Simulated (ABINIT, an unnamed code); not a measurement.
# K2NaAlH6 (Fm-3m): Bethe-Salpeter spectra with ABINIT, part 3 of 3

Wanted: excitons and ε₂ of K2NaAlH6 (Fm-3m), with cost.

ABINIT 10.8.3 and the unnamed code; LDA and many-body steps on it, plane waves. Known limits of the many-body steps: not at the basis limit; coarse k mesh; bindings not settled in the k mesh.

So far. Step 12 (Empty states on the mesh, 4×4×4 mesh, 40 bands): On this mesh the gap is 2.128 eV.

## Step 13: Denser, shifted k mesh (4×4×4)

This step: Bethe-Salpeter equation on LDA with a scissors shift, plane waves, norm-conserving pseudopotentials.

Contents of run.abi:

```
acell 3*1.0 Angstrom
rprim 
  0.000000000000 4.014033150000 4.014033150000
  4.014033150000 0.000000000000 4.014033150000
  4.014033150000 4.014033150000 0.000000000000
ntypat 4
znucl 19 11 13 1
natom 10
typat 1 1 2 3 4 4 4 4 4 4
xred 
  0.250000000000 0.250000000000 0.250000000000
  0.750000000000 0.750000000000 0.750000000000
  0.500000000000 0.500000000000 0.500000000000
  0.000000000000 0.000000000000 0.000000000000
  0.219525020000 0.780474980000 0.219525020000
  0.219525020000 0.780474980000 0.780474980000
  0.780474980000 0.219525020000 0.780474980000
  0.780474980000 0.219525020000 0.219525020000
  0.780474980000 0.780474980000 0.219525020000
  0.219525020000 0.219525020000 0.780474980000
pp_dirpath "pseudos"
pseudos "K.upf, Na.upf, Al.upf, H.upf"
ecut 38
ngkpt 4 4 4
nshiftk 1
shiftk 0.11 0.21 0.31
kptopt 3
chksymbreak 0
istwfk *1
occopt 1
irdwfk 1
optdriver 99
bs_calctype 1
mbpt_sciss 2.116 eV
bs_loband 14
nband 26
bs_exchange_term 1
bs_coulomb_term 21
bs_coupling 0
bs_algorithm 2
bs_freq_mesh 0 11 0.1 eV
zcut 0.15 eV
ecuteps 3
ecutwfn 19
inclvkb 2
mdf_epsinf 3.44
irdden 1
bs_haydock_niter 300
bs_haydock_tol -0.02 0
indata_prefix "in"
outdata_prefix "out"
tmpdata_prefix "tmp"
```

On the command line:

```sh
$ OMP_NUM_THREADS=1 mpirun -n 4 abinit run.abi > log
```

Numbers of over 12 decimals in the logs are rounded to 6 here.

What it wrote:

```text
.Version 10.8.3 of ABINIT. v10.8.2 released Aug 2026.

 Symmetries : space group Fm -3 m (#225); Bravais cF (face-center cubic)
[... echo of the input left out ...]
== DATASET  1 ==================================================================
-   mpi_nproc: 4, omp_nthreads: 1 (-1 if OMP is not activated)

--- !DatasetInfo
iteration_state: {dtset: 1, }
dimensions: {natom: 10, nkpt: 64, mband: 26, nsppol: 1, nspinor: 1, nspden: 1, mpw: 3475, }
cutoff_energies: {ecut:  19.0, pawecutdg:  -1.0, }
[...]
0.1000   3.1394   0.0018   2.5894   0.0007   2.9290   0.0013
   0.2000   3.1412   0.0036   2.5901   0.0014   2.9303   0.0026
[...]
0.8000   3.1778   0.0150   2.6044   0.0058   2.9562   0.0106
   0.9000   3.1884   0.0170   2.6085   0.0065   2.9637   0.0120

== END DATASET(S) ==============================================================
================================================================================

 -outvars: echo values of variables after computation  --------
           etotal      0.0000000000E+00
            nband          26
             nkpt          64
          spgroup         225
 [... the other variables as echoed above ...]

 Calculation completed.
```

Numbers from this step:

```
direct gap of the transition levels : 4.700 eV
transitions in the window           : 2560
Coulomb term of one mesh cell       : 0.5878 eV
```

Mean over the three Cartesian directions of q; broadening 0.15 eV; transition window only. Limits: finite bands, cutoff and mesh; exciton not shown settled in the k mesh. Table of ε₂ by photon energy; read off at these points:

```csv
photon energy (eV),BSE,no electron-hole interaction,"Kohn-Sham, no shift"
0.00,0,0,0
0.30,0.00387,0.0021,0.0054
0.60,0.0078,0.0043,0.011
0.90,0.0120,0.0065,0.0170
1.20,0.0165,0.0089,0.0236
1.50,0.0214,0.0114,0.0312
1.80,0.0270,0.0142,0.0402
2.10,0.0335,0.0172,0.0513
2.40,0.0413,0.0206,0.0662
2.70,0.0507,0.0245,0.0869
2.90,0.0582,0.0274,0.105
3.20,0.0723,0.0324,0.165
3.50,0.0909,0.0384,0.242
3.80,0.117,0.0458,0.341
4.10,0.159,0.0552,0.481
4.40,0.225,0.0675,0.969
4.70,0.388,0.0860,2.58
5.00,0.696,0.110,3.24
5.30,1.04,0.167,7.19
5.60,1.93,0.242,7.72
5.90,5.30,0.343,7.17
6.20,11.9,0.471,7.32
6.50,11.5,0.935,5.20
6.60,12.4,1.23,4.79
6.80,7.84,2.46,4.30
7.10,5.04,3.13,3.97
7.40,3.69,6.99,3.23
7.70,3.23,7.66,2.80
8.00,2.19,7.21,3.00
8.20,2.13,7.12,2.19
8.50,1.99,6.19,1.60
8.80,1.65,4.55,1.54
9.10,1.56,4.25,1.09
9.40,1.54,3.54,0.885
9.70,1.04,2.82,0.752
10.00,0.861,3.17,0.445
10.30,0.910,2.24,0.241
10.60,0.694,1.62,0.133
10.90,0.605,1.55,0.122
```

## Step 14: Two recursion steps

run.abi: that of step 13 with these lines changed.

```diff
@@ -23,6 +23,6 @@
 ecut 38
-ngkpt 4 4 4
+ngkpt 2 2 2
 nshiftk 1
-shiftk 0.11 0.21 0.31
-kptopt 3
+shiftk 0 0 0
+kptopt 1
 chksymbreak 0
@@ -34,17 +34,15 @@
 mbpt_sciss 2.116 eV
-bs_loband 14
-nband 26
+bs_loband 17
+nband 20
 bs_exchange_term 1
-bs_coulomb_term 21
+bs_coulomb_term 11
 bs_coupling 0
 bs_algorithm 2
-bs_freq_mesh 0 11 0.1 eV
+bs_freq_mesh 0 8 0.05 eV
 zcut 0.15 eV
-ecuteps 3
+ecuteps 3.6
 ecutwfn 19
 inclvkb 2
-mdf_epsinf 3.44
-irdden 1
-bs_haydock_niter 300
-bs_haydock_tol -0.02 0
+irdscr 1
+bs_haydock_niter 2
 indata_prefix "in"
```

What it wrote:

```text
.Version 10.8.3 of ABINIT. v10.8.2 released Aug 2026.

 Symmetries : space group Fm -3 m (#225); Bravais cF (face-center cubic)
[... echo of the input left out ...]
== DATASET  1 ==================================================================
-   mpi_nproc: 4, omp_nthreads: 1 (-1 if OMP is not activated)

--- !DatasetInfo
iteration_state: {dtset: 1, }
dimensions: {natom: 10, nkpt: 3, mband: 20, nsppol: 1, nspinor: 1, nspden: 1, mpw: 3479, }
cutoff_energies: {ecut:  19.0, pawecutdg:  -1.0, }
electrons: {nelect:   3.60000000E+01, charge:   0.00000000E+00, occopt:   1.00000000E+00, tsmear:   1.00000000E-02, }

 Exciton: Calculation of dielectric properties by solving the Bethe-Salpeter equation
 in frequency domain and reciprocal space on a transitions basis set.
 Based on a program developed by L. Reining, V. Olevano, F. Sottile,
 S. Albrecht, and G. Onida. Incorporated in ABINIT by M. Giantomassi.

.Using double precision arithmetic ; gwpc =  8

[... cell and pseudopotentials left out ...]
--------------------------------------------------------------------------------

 ==== K-mesh for the wavefunctions ====
 Number of points in the irreducible wedge :     3
[... list of points left out ...]
 Together with 48 symmetry operations and time-reversal symmetry
 yields     8 points in the full Brillouin Zone.

 ==== Q-mesh for the screening function ====
 Number of points in the irreducible wedge :     3
[... list of points left out ...]
 Together with 48 symmetry operations and time-reversal symmetry
 yields     8 points in the full Brillouin Zone.

 vcoul_init : cutoff-mode = AUXILIARY_FUNCTION
 q-points for optical limit:   1
     1)      0.000010    0.000020    0.000030
 setmesh: FFT mesh size selected  =    30x   30x   30
[...]
q = (  1.394021  0.000000  0.000000) [r.l.u.]
 q = (  0.000000  1.394021  0.000000) [r.l.u.]
 q = (  0.000000  0.000000  1.394021) [r.l.u.]
 q = (  0.000000  1.207258  1.207258) [r.l.u.]
 q = (  1.207258  0.000000  1.207258) [r.l.u.]
 q = (  1.207258  1.207258  0.000000) [r.l.u.]
 Number of electrons calculated from density =   35.9672; Expected =   36.0000
 average of density, n =  0.041204
 r_s =    1.7961
 omega_plasma =   19.5805 [eV]

. Writing resonant excitonic Hamiltonian on file out_BSR; file size=   0.00 [Gb].
 Writing KS-RPA macroscopic dielectric function without local fields to file: out_RPA_NLF_MDF
 Writing GW-RPA macroscopic dielectric function without local fields to file: out_GW_NLF_MDF
 WARNING: Haydock algorithm did not converge within   2.00E-02 after 2 iterations.
 WARNING: Haydock algorithm did not converge within   2.00E-02 after 2 iterations.
 WARNING: Haydock algorithm did not converge within   2.00E-02 after 2 iterations.
 WARNING: Haydock algorithm did not converge within   2.00E-02 after 2 iterations.
 WARNING: Haydock algorithm did not converge within   2.00E-02 after 2 iterations.
 WARNING: Haydock algorithm did not converge within   2.00E-02 after 2 iterations.
 Writing EXC Macroscopic dielectric function to file: out_EXC_MDF

 Macroscopic dielectric function:
 omega [eV] <KS_RPA_nlf>  <GW_RPA_nlf>  <BSE>
   0.0000   1.9246   0.0000   1.6434   0.0000   1.7466   0.0000
   0.0500   1.9247   0.0006   1.6435   0.0002   1.7467   0.0003
   0.1000   1.9250   0.0012   1.6436   0.0004   1.7468   0.0006
[...]
0.4000   1.9310   0.0048   1.6456   0.0016   1.7499   0.0025
   0.4500   1.9327   0.0055   1.6461   0.0018   1.7508   0.0028

== END DATASET(S) ==============================================================
================================================================================

 -outvars: echo values of variables after computation  --------
           etotal      0.0000000000E+00
            nband          20
             nkpt           3
          spgroup         225
 [... the other variables as echoed above ...]

 Calculation completed.
```

The run ended normally, though the input holds a fault or crude settings.

The fault put into this input: two recursion steps.

## Step 15: The runs together

```csv
run,mesh,transitions,broadening (eV),direct gap (eV),lowest state (eV),binding (eV),mesh cell's term (eV),tallest peak (eV),height
excitons,2×2×2,320,0.15,4.626,3.704,0.922,1.074,5.70,24.8
triplet (no exchange term),2×2×2,80,0.15,4.626,3.640,0.987,1.074,-,-
beyond Tamm-Dancoff,2×2×2,80,0.15,4.626,3.720,0.906,1.074,5.80,18.2
model screening,2×2×2,320,0.15,4.626,-,-,1.176,5.70,22.9
"denser, shifted k mesh (4×4×4)",4×4×4,2560,0.15,4.700,-,-,0.588,6.60,12.4
"denser, shifted k mesh (4×4×4)",4×4×4,2560,0.15,4.700,-,-,0.588,6.60,12.4
```

## Step 16: Results

| Property | Result |
| --- | --- |
| excitons | lowest state 3.704 eV (not settled in the k mesh) |
| triplet (no exchange term) | lowest state 3.640 eV (not settled in the k mesh) |
| beyond Tamm-Dancoff | lowest state 3.720 eV (not settled in the k mesh) |
| model screening | tallest peak 5.7 eV |
| denser, shifted k mesh (4×4×4) | tallest peak 6.6 eV |
| denser, shifted k mesh (4×4×4) | tallest peak 6.6 eV |

In words: On the 2×2×2 mesh the lowest exciton lies at 3.704 eV, 0.922 eV below the direct gap; one cell of the mesh carries a screened Coulomb term of 1.07 eV, so this binding is not shown settled. That state is dark or weak; the first strong one lies at 5.719 eV. Bindings below are those of the lowest state. Triplet (no exchange term), against «excitons (2×2×2)»: the lowest state moves by −0.065 eV (keys changed: nband, bs_exchange_term and bs_freq_mesh). Triplets are dark. Beyond Tamm-Dancoff, against «excitons (2×2×2)»: the lowest state moves by +0.016 eV (keys changed: nband, bs_coupling and bs_freq_mesh). Model screening, against «excitons (2×2×2)»: the tallest peak stays (keys changed: bs_coulomb_term, bs_algorithm, irdscr, mdf_epsinf, irdden, bs_haydock_niter and bs_haydock_tol). Denser, shifted k mesh (4×4×4), against «model screening (2×2×2)»: the tallest peak goes from 5.70 eV to 6.60 eV (keys changed: ngkpt, shiftk, kptopt and ecuteps). Denser, shifted k mesh (4×4×4), against «denser, shifted k mesh (4×4×4)»: the tallest peak stays. For «beyond Tamm-Dancoff» the program prints the energy to 0.01 eV alone, so further digits and smaller shifts mean nothing. A rigid shift treats all transitions alike. In the G0W0 table the openings from the upper filled bands to the empty bands at the same k run from +2.09 to +2.62 eV (median +2.15), where the shift is +2.12 eV, so peaks stand off by such differences. Lines within a few meV of each other can be one level split by numerical noise, or distinct levels. Screening is static and electronic alone, and only transitions inside the band window count. The 2×2×2 mesh is coarse for this cell, which bears on the long-range parts of exchange and screening.

[Paths, hosts, dates, memory and timing lines, banners, echoed tables and standing remarks are left out of the program output.]

[Logs are printed without paths, hosts, clocks, repeated set-up lines and the standing remarks that a program may print on its own settings, such as how far it seeks lower states.]

[Runs of the session that timed out or met a known fault of the program may be left out.]

[Hosts, paths, dates, database ids (printed as entryN), source tags and the programs' standing remarks are cut or masked in the printed files.]

[G0W0 gaps are taken among the corrected bands and points alone; a level outside them can change the order at an edge.]

[Where the unnamed code stands beside ABINIT at settings called matched, ABINIT's density can come from a denser mesh and the files from another edition; pairs whose starting gaps differed by over 0.03 eV were left out, so agreement reads better than it is.]
